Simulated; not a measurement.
# BAs (F-43m): modes against biaxial strain in the (001) plane, part 3 of 3

Wanted: the shifts of the zone-centre modes of BAs (F-43m) with strain.

DFT LDA, scalar-relativistic, plane waves, PAW; PAW set soft_1.

So far, highest optical mode at the zone centre (no LO-TO term) (cm⁻¹): step 4 (zone-centre response at rest) 700; step 6 (strain 4 %) 662.

### Step 8. Zone-centre modes of the member: biaxial strain of -4 % in the (001) plane

The zone-centre modes follow for biaxial strain of -4 % in the (001) plane, with the response to a field.

Contents of input.yaml:

```yaml
crystal:
  lattice:
    - [0.0, 2.2711977063, 2.4149816407]
    - [2.2711977063, 0.0, 2.4149816407]
    - [2.2711977063, 2.2711977063, 0.0]
  atoms:
    - { symbol: B, position: [0.0, 0.0, 0.0] }
    - { symbol: As, position: [0.75, 0.75, 0.75] }
kpoints:
  mp_grid: { grid: [12, 12, 12] }
hamiltonian:
  xc: lda
  pseudopotentials: { kind: paw, paw: { folder: soft_1 }, xc_functional: pbe }
scf:
  occupations: { method: fixed }
output:
  eigenvalues: true
phonons:
  method: dfpt
  dielectric: true
  rigid_motions: translations
```

On the command line:

```sh
> dft run input.yaml --threads 4 --pin off --max-ram 10240MiB --backend cpu --events-out ev --progress --plain --runs-dir out
```

Numbers of over 12 decimals in the logs are rounded to 6 here.

Log:

```text
[...]
Crystal: 2 atoms, lattice volume = 24.915 Å³
Basis set: ecut = 420 eV, 493 PW (Γ), exchange–correlation on 48×48×48 points (8 copies of the dense FFT grid, shifted against one another)
Bands: 13, of which v1, the nominal top of the filled ones, is band 9 counted from 1 (8 counted from 0)
Symmetry: 8 space group operations
k-points: 868 of 1728 (irreducible under 1 space group operation, time reversal used)
[...]
optical modes at Γ + LO–TO along q̂ = [1.0000, 0.0000, 0.0000]:
      ω (cm⁻¹)  modes    IR ((D/Å)²/amu)
[...]
optical modes at Γ + LO–TO along q̂ = [0.0000, 1.0000, 0.0000]:
      ω (cm⁻¹)  modes    IR ((D/Å)²/amu)
[...]
743.01      1             1.0487
        747.67      1             1.2894
  optical modes at Γ + LO–TO along q̂ = [0.0000, 0.0000, 1.0000]:
      ω (cm⁻¹)  modes    IR ((D/Å)²/amu)
        739.59      2             2.5788
        748.86      1             1.0487
[key lines of the parts left out:]
SCF converged after 8 iterations
Free energy (F): -4923.441080 eV
Fermi energy:    12.083869 eV
```

Wall time 2.9 min (4 threads of Intel Xeon at 2.50GHz (Skylake/Cascade Lake), shared host); peak memory 1.3 GiB.

Numbers from this step:

```yaml
sum_rule_residual_before_enforcement: 2.75e-4 eV/Å²
miss_of_the_charge_sum_rule: 1.98e-4 e
estimated_error_of_the_dielectric_tensor: 0.02871
estimated_error_of_the_born_charges: 0.01573 e
highest_optical_mode_at_the_zone_centre_no_lo_to_term: 743.0 cm⁻¹
lowest_optical_zone_centre_mode: 739.6 cm⁻¹
mean_high_frequency_dielectric_constant: 9.558
largest_born_charge_third_of_the_trace: -0.7028 e
mean_static_dielectric_constant: 9.747
top_of_the_zone_centre_spectrum_with_the_field: 748.9 cm⁻¹
```

Without the LO-TO term. Patterns of degenerate modes are one choice out of their space. Modes at Γ, with each element's share of the kinetic energy:

| mode | frequency (cm⁻¹) | symmetry | B % | As % |
| --- | --- | --- | --- | --- |
| 1 | 0.0 | acoustic | 13 | 87 |
| 2 | 0.0 | acoustic | 13 | 87 |
| 3 | 0.0 | acoustic | 13 | 87 |
| 4 | 739.6 | E | 87 | 13 |
| 5 | 739.6 | E | 87 | 13 |
| 6 | 743.0 | B2 | 87 | 13 |

Transverse modes. Infrared lines, with heights relative to the strongest:

| position (cm⁻¹) | label | relative intensity |
| --- | --- | --- |
| 740 | E | 100 |
| 743 | B2 | 41 |

Without the LO-TO term the lowest optical mode is real, 740 cm⁻¹, and the highest lies at 743.0 cm⁻¹.

Between step 4 and this run (strain -4 %) the value for the highest optical mode at the zone centre (no LO-TO term) moves from 700 cm⁻¹ to 743 cm⁻¹ (+6 %).

### Step 9. The series together

The members are set side by side, also those not shown above.

Stress is positive in compression; energies are extrapolated to zero smearing, and E0 is that at rest; the axis is the normal of the plane; the edges not held and the atoms are relaxed in each cell. State of the crystal along the series:

| strain (%) | in-plane stress (GPa) | free strain along [001] (%) | E - E0 (meV/atom) | gap on mesh (eV) | ε∞ along the axis | ε∞ across the axis, mean | ε0 along the axis | ε0 across the axis, mean | largest Born charge in size, a third of the trace (e) | top mode with the field, highest of q along x, y and z (cm⁻¹) |
| --- | --- | --- | --- | --- | --- | --- | --- | --- | --- | --- |
| -4 | 15.17 | 2.078 | 47.1 | 0.5625 | 10.29 | 9.193 | 10.45 | 9.394 | 0.7028 | 748.9 |
| -3 | 10.96 | 1.56 | 25.93 | 0.7045 | 10.1 | 9.29 | 10.25 | 9.469 | 0.6626 | 737.3 |
| -2 | 7.039 | 1.041 | 11.28 | 0.8431 | 9.935 | 9.4 | 10.07 | 9.558 | 0.6221 | 726.5 |
| -1 | 3.391 | 0.5246 | 2.765 | 0.9783 | 9.788 | 9.522 | 9.915 | 9.659 | 0.581 | 715.5 |
| 0 | 0.009109 | 0 | 0 | 1.111 | 9.658 | 9.658 | 9.774 | 9.774 | 0.5392 | 704.1 |
| 1 | -3.135 | -0.5183 | 2.627 | 0.8958 | 9.548 | 9.807 | 9.655 | 9.904 | 0.4963 | 693.8 |
| 2 | -6.042 | -1.046 | 10.29 | 0.6891 | 9.457 | 9.971 | 9.553 | 10.05 | 0.4526 | 683.8 |
| 3 | -8.732 | -1.577 | 22.67 | 0.4913 | 9.385 | 10.15 | 9.472 | 10.21 | 0.4078 | 674.2 |
| 4 | -11.22 | -2.114 | 39.45 | 0.3019 | 9.334 | 10.35 | 9.412 | 10.39 | 0.3618 | 664.9 |

Without the LO-TO term; optical modes are counted from below at rest and tracked from member to member by their patterns, and modes that stay within 0.3 cm⁻¹ of each other stand once; labels, where given, are those at rest; the edges not held and the atoms are relaxed in each cell. Optical modes along the series:

| strain (%) | optical mode 1 T2, doublet (cm⁻¹) | optical mode 2 T2, singlet (cm⁻¹) |
| --- | --- | --- |
| -4 | 739.6 | 743 |
| -3 | 730.3 | 731.7 |
| -2 | 720.5 | 720.8 |
| -1 | 710.4 | 710.2 |
| 0 | 699.9 | 699.9 |
| 1 | 689 | 690 |
| 2 | 677.9 | 680.4 |
| 3 | 666.4 | 671.1 |
| 4 | 654.6 | 662.1 |

Value and slope at zero strain of a cubic (a lower polynomial where under five rows exist) through the rows within 2 % of rest. Slopes at rest:

| mode | frequency (cm⁻¹) | shift per percent of strain (cm⁻¹) | shift per GPa of compressive stress (cm⁻¹) |
| --- | --- | --- | --- |
| optical mode 1 T2, doublet | 699.9 | -10.68 | 3.28 |
| optical mode 2 T2, singlet | 699.9 | -10.1 | 3.1 |

### Step 10. Results

| Property | Result |
| --- | --- |
| members | 9 |
| highest optical mode at the zone centre (no LO-TO term), at rest | 699.9 cm⁻¹ |
| biaxial modulus in the (001) plane | 326 GPa |
| optical mode 1 T2, doublet, shift per percent | -10.68 cm⁻¹ |
| optical mode 2 T2, singlet, shift per percent | -10.10 cm⁻¹ |

The stress changes by 3.26 GPa for each percent, a biaxial modulus of 326 GPa in the (001) plane. For each percent the free edge responds with -0.52 %. The strain lowers the symmetry: the level at 699.9 cm⁻¹ splits, into 739.6 and 743.0 cm⁻¹ at -4 %. The fastest shift in the table of slopes is -10.7 cm⁻¹ for each percent (optical mode 1 T2, doublet), or 3.3 cm⁻¹ for each GPa of compressive stress. For small strain, the measured shift of a line that Raman or infrared light can see, divided by its slope, estimates the stress, if the state of stress is of this kind. For infrared-active modes these slopes hold for the transverse lines; longitudinal ones carry the field and shift otherwise. These are harmonic frequencies at zero temperature: anharmonic shifts, linewidths and thermal expansion are left out. The PAW files were made for PBE; the program adapts parts of them to the functional of the run, but their partial waves stay those of PBE, an approximation that was not tested in this session. Only the zone centre was solved, so an instability at another wavevector cannot show here.

[Logs are printed without paths, hosts, clocks, repeated set-up lines and the standing remarks that a program may print on its own settings, such as how far it seeks lower states.]

[Hosts, paths, dates, database ids (printed as entryN), source tags and the programs' standing remarks are cut or masked in the printed files.]
